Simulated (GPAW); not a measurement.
# ZnS2 (Pa-3): changed settings of a GW run in GPAW

What do changed inputs do to GW on ZnS2 (Pa-3)?

Calculated with GPAW 26.7.0; LDA and many-body steps on it, plane waves.

This is a report of a sequence of runs, with most program output left out.

**1. The structure**

The structure is cubic, space group Pa-3 (No. 205). Conventional cell: a = 5.945 Å, b = 5.945 Å, c = 5.945 Å, α = 90.00°, β = 90.00°, γ = 90.00°. Nearest to Zn lie 6 S at 2.52 Å. Nearest to S lie 1 S at 2.06 Å and 3 Zn at 2.52 Å. Farther neighbours and most contacts between anions are not listed.

Coordinates:

```xyz
12
Lattice="5.9454 0.0000 0.0000 0.0000 5.9454 0.0000 0.0000 0.0000 5.9454" Properties=species:S:1:pos:R:3 pbc="T T T"
Zn    2.9727    2.9727    0.0000
Zn    2.9727    0.0000    2.9727
Zn    0.0000    2.9727    2.9727
Zn    0.0000    0.0000    0.0000
S     0.5960    5.3494    2.3767
S     5.3494    2.3767    0.5960
S     2.3767    0.5960    5.3494
S     3.5687    3.5687    3.5687
S     5.3494    0.5960    3.5687
S     0.5960    3.5687    5.3494
S     3.5687    5.3494    0.5960
S     2.3767    2.3767    2.3767
```

The cell and positions are those that the Materials Project relaxed with its own functionals (PBE, PBE+U or r2SCAN), kept fixed.

**2. Base**

This step: GPAW 26.7.0; G0W0 on LDA, plane waves, PAW.

Now the one-shot GW correction: screening in the RPA, then the self-energy of the levels asked for.

Input file run.py:

```python
import json
import numpy as np
from gpaw.mpi import world
from gpaw.response.g0w0 import G0W0

gw = G0W0('full.gpw',
    filename='gw',
    kpts=[0],
    bands=(46, 50),
    ecut=65,
    nbands=250,
    integrate_gamma='WS',
    ppa=True)
gw.calculate()
res = {mode: {k: v for k, v in r.items() if k != 'sigma_eskwn'}
       for mode, r in gw.all_results.items()}

if world.rank == 0:
    with open('result.json', 'w') as f:
        json.dump(res, f, default=lambda x: x.tolist())
```

Command:

```
> mpirun -n 4 gpaw python run.py
```

The job ended after 68 s (4 MPI ranks of Arm Neoverse V1, shared host; peak memory 2.7 GiB; 4.5 min of CPU time).

Numbers from this step:

```yaml
g0w0_gap_on_the_points_computed: 2.761 eV
least_direct_g0w0_gap_on_the_computed_points: 2.761 eV
z_at_the_valence_top: 0.7835
z_at_the_conduction_bottom: 0.7895
starting_gap_on_the_mesh: 1.640 eV
k_of_the_valence_top: 0, 0, 0
k_of_the_conduction_bottom: 0, 0, 0
```

The gap on the mesh goes from 1.64 eV to 2.76 eV, a correction of +1.12 eV.

**3. Fit frequency of the plasmon pole**

run.py, as its differences from that of step 2:

```diff
@@ -12,3 +12,4 @@
     integrate_gamma='WS',
-    ppa=True)
+    ppa=True,
+    E0=10.0)
 gw.calculate()
```

Command:

```
> mpirun -n 4 gpaw python run.py
```

Wall time 66 s (4 MPI ranks); peak memory 2.5 GiB; 4.4 min of CPU time.

This step gave:

```
G0W0 gap on the points computed              : 2.778 eV
least direct G0W0 gap on the computed points : 2.778 eV
Z at the valence top                         : 0.7655
Z at the conduction bottom                   : 0.7719
starting gap on the mesh                     : 1.640 eV
k of the valence top                         : 0, 0, 0
k of the conduction bottom                   : 0, 0, 0
```

Against G0W0 in GPAW (2×2×2 mesh, 250 bands, screening to 65 eV, Godby-Needs plasmon pole), the gap moves by +0.017 eV.

**4. Treatment of q = 0**

run.py, as its differences from that of step 3:

```diff
@@ -11,5 +11,4 @@
     nbands=250,
-    integrate_gamma='WS',
-    ppa=True,
-    E0=10.0)
+    integrate_gamma='reciprocal',
+    ppa=True)
 gw.calculate()
```

Command:

```
> mpirun -n 4 gpaw python run.py
```

Wall time 66 s (4 MPI ranks); peak memory 2.4 GiB.

Numbers from this step:

```yaml
g0w0_gap_on_the_points_computed: 2.918 eV
least_direct_g0w0_gap_on_the_computed_points: 2.918 eV
starting_gap_on_the_mesh: 1.640 eV
k_of_the_valence_top: 0, 0, 0
k_of_the_conduction_bottom: 0, 0, 0
```

Against G0W0 in GPAW (2×2×2 mesh, 250 bands, screening to 65 eV, Godby-Needs plasmon pole), the gap moves by +0.157 eV.

**5. Fewer bands**

run.py, as its differences from that of step 4:

```diff
@@ -10,4 +10,4 @@
     ecut=65,
-    nbands=250,
-    integrate_gamma='reciprocal',
+    nbands=68,
+    integrate_gamma='WS',
     ppa=True)
```

Command:

```
> mpirun -n 4 gpaw python run.py
```

The job ended after 15 s (4 MPI ranks; peak memory 1.9 GiB).

Numbers from this step:

```yaml
g0w0_gap_on_the_points_computed: 3.248 eV
least_direct_g0w0_gap_on_the_computed_points: 3.248 eV
z_at_the_valence_top: 0.7944
z_at_the_conduction_bottom: 0.7971
starting_gap_on_the_mesh: 1.640 eV
k_of_the_valence_top: 0, 0, 0
k_of_the_conduction_bottom: 0, 0, 0
```

**6. Low response cutoff**

run.py, as its differences from that of step 5:

```diff
@@ -9,4 +9,4 @@
     bands=(46, 50),
-    ecut=65,
-    nbands=68,
+    ecut=10,
+    nbands=250,
     integrate_gamma='WS',
```

Command:

```
> mpirun -n 4 gpaw python run.py
```

Run time: 57 s. Hardware: 4 MPI ranks; peak memory 2.2 GiB; 3.8 min of CPU time.

Numbers from this step:

| Property | Result |
| --- | --- |
| G0W0 gap on the points computed | 3.180 eV |
| least direct G0W0 gap on the computed points | 3.180 eV |
| Z at the valence top | 0.8293 |
| Z at the conduction bottom | 0.8259 |
| starting gap on the mesh | 1.640 eV |
| k of the valence top | 0, 0, 0 |
| k of the conduction bottom | 0, 0, 0 |

**7. No empty band in the sums**

run.py, as its differences from that of step 6:

```diff
@@ -9,4 +9,4 @@
     bands=(46, 50),
-    ecut=10,
-    nbands=250,
+    ecut=65,
+    nbands=48,
     integrate_gamma='WS',
```

Command:

```
> mpirun -n 4 gpaw python run.py
```

Run time: 9.1 s. Hardware: 4 MPI ranks; peak memory 1.9 GiB.

The run ended normally, though the input holds a fault or crude settings.

The fault put into this input: no empty band in the sums.

**8. Point outside the list**

run.py, as its differences from that of step 7:

```diff
@@ -7,6 +7,6 @@
     filename='gw',
-    kpts=[0],
+    kpts=[9],
     bands=(46, 50),
     ecut=65,
-    nbands=48,
+    nbands=250,
     integrate_gamma='WS',
```

Command:

```
> mpirun -n 4 gpaw python run.py
```

Run time: 12 s. Hardware: 4 MPI ranks; peak memory 0.75 GiB.

The run stopped with an error after 12 s.

The program's words: IndexError: index 9 is out of bounds for axis 0 with size 4

The fault put into this input: point outside the list.

**9. Side by side**

Times are wall times on 4 MPI ranks of Arm Neoverse V1, shared host, good to a factor of about two.

| run | mesh | bands | screening cutoff (eV) | DFT gap (eV) | gap on the mesh (eV) | direct (eV) | time |
| --- | --- | --- | --- | --- | --- | --- | --- |
| base | 2×2×2 | 250 | 65 | 1.640 | 2.761 | 2.761 | 68 s |
| fit frequency of the plasmon pole | 2×2×2 | 250 | 65 | 1.640 | 2.778 | 2.778 | 66 s |
| treatment of q = 0 | 2×2×2 | 250 | 65 | 1.640 | 2.918 | 2.918 | 66 s |
| fewer bands | 2×2×2 | 68 | 65 | 1.640 | 3.248 | 3.248 | 15 s |
| low response cutoff | 2×2×2 | 250 | 10 | 1.640 | 3.180 | 3.180 | 57 s |

**10. Results**

| Quantity | Value |
| --- | --- |
| base | 2.761 eV |
| fit frequency of the plasmon pole | 2.778 eV |
| treatment of q = 0 | 2.918 eV |
| fewer bands | 3.248 eV |
| low response cutoff | 3.180 eV |
| known limits | not at the basis limit; coarse k mesh |

In words: Fit frequency of the plasmon pole: +0.017 eV against base (keys changed: E0). Treatment of q = 0: +0.157 eV against base (keys changed: integrate_gamma). Fewer bands: +0.487 eV against base (keys changed: nbands). Low response cutoff: +0.418 eV against base (keys changed: ecut_chi). Bands and cutoff are finite, so the gap is not at the basis limit. The miss can reach some tenths of an eV and take either sign; the mesh is an error of its own. These stock PAW sets were not made for GW. In the G0W0 runs levels were corrected at 1 k point alone, so a gap called «on the mesh» is the least over those, and an edge elsewhere would be missed. The 2×2×2 mesh is coarse for this cell, which bears on the long-range parts of exchange and screening.

[Paths, hosts, dates, memory and timing lines, banners, echoed tables and standing remarks are left out of the program output.]

[Logs are printed without paths, hosts, clocks, repeated set-up lines and the standing remarks that a program may print on its own settings, such as how far it seeks lower states.]

[Runs of the session that timed out or met a known fault of the program may be left out.]

[Hosts, paths, dates, database ids (printed as entryN), source tags and the programs' standing remarks are cut or masked in the printed files.]
